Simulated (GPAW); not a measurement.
Consider CaIn (Pm-3m).

```cif
data_structure
_symmetry_space_group_name_H-M 'P 1'
_symmetry_Int_Tables_number 1
_cell_length_a 3.8434
_cell_length_b 3.8434
_cell_length_c 3.8434
_cell_angle_alpha 90.000
_cell_angle_beta 90.000
_cell_angle_gamma 90.000
_cell_volume 56.77
loop_
_atom_site_label
_atom_site_type_symbol
_atom_site_fract_x
_atom_site_fract_y
_atom_site_fract_z
_atom_site_occupancy
In1 In 0.50000 0.50000 0.50000 1
Ca2 Ca 0.00000 0.00000 0.00000 1
```

Absorber: atom 1, with 8 Ca at 3.33 Å and 6 In at 3.84 Å (cube and octahedron, as in bcc, site symmetry m-3m). Method: GPAW, LDA, excited-electron core hole (neutral cell), 4-atom cell with 5.4 Å between holes, 6×6×6 k points, dipole transitions, Gaussian full width 7.91 eV.

What does the In K edge look like?

Main maxima up to 27 eV above the zero (height): 7.0 eV (1.16) and 26.6 eV (1.00). A K edge sees empty p states on the absorber. 

The In K spectrum (energy from the lowest empty level; intensity scaled to a mean of 1 over the first 20 eV):

| E (eV) | intensity |
| --- | --- |
| -2.0 | 0.33 |
| -1.0 | 0.46 |
| 0.0 | 0.59 |
| 1.0 | 0.72 |
| 2.0 | 0.85 |
| 3.0 | 0.96 |
| 4.0 | 1.05 |
| 5.0 | 1.11 |
| 6.0 | 1.15 |
| 7.0 | 1.16 |
| 8.0 | 1.15 |
| 9.0 | 1.12 |
| 10.0 | 1.08 |
| 11.0 | 1.05 |
| 12.0 | 1.02 |
| 13.0 | 0.99 |
| 14.0 | 0.98 |
| 15.0 | 0.97 |
| 16.0 | 0.97 |
| 17.0 | 0.96 |
| 18.0 | 0.95 |
| 19.0 | 0.94 |
| 20.0 | 0.93 |
| 21.0 | 0.93 |
| 22.0 | 0.94 |
| 23.0 | 0.95 |
| 24.0 | 0.97 |
| 25.0 | 0.99 |
| 26.0 | 1.00 |
| 27.0 | 1.00 |
| 28.0 | 0.99 |
| 29.0 | 0.97 |
| 30.0 | 0.93 |

The script folds with a Gaussian, whereas the core hole's own line is a Lorentzian, so the onset is too steep and the first peak too high. The holes are only 5.4 Å apart, so the shape is probably not converged with cell size; no larger cell was run here. Lifetime broadening is put in by hand, and intensities beyond about 20 eV depend on it and on the partial waves. The structure is a computed Materials Project entry and may be a hypothetical form.

Wall times of the underlying runs (GPAW, LDA, CaIn, cutoff 430 eV), all on 4 MPI ranks of Intel Xeon Platinum 8375C at 2.90GHz (Ice Lake), shared host:

| run | atoms | k-mesh | spectrum's k-mesh | empty bands | core hole | wall time |
| --- | --- | --- | --- | --- | --- | --- |
| SCF | 2 | 7×7×7 | – | – | – | 5.1 s |
| core-level spectrum | 4 | 6×6×6 | 6×6×6 | 71 | XCH | 18 s |

[Banner, clock and machine lines of the logs are left out without a mark of their own.]

[Logs are printed without paths, hosts, clocks, repeated set-up lines and the standing remarks that a program may print on its own settings, such as how far it seeks lower states.]

[Hosts, paths, dates, database ids (printed as entryN), source tags and the programs' standing remarks are cut or masked in the printed files.]

[Lists of maxima count a maximum above −3 eV only where it reaches 4 % of the highest in the window and stands out from its surroundings by 2 % of it (1.5 % where it reaches 55 %); shoulders and weaker maxima are passed over, and of the rest the first, up to two pre-edge ones and the few strongest are named.]
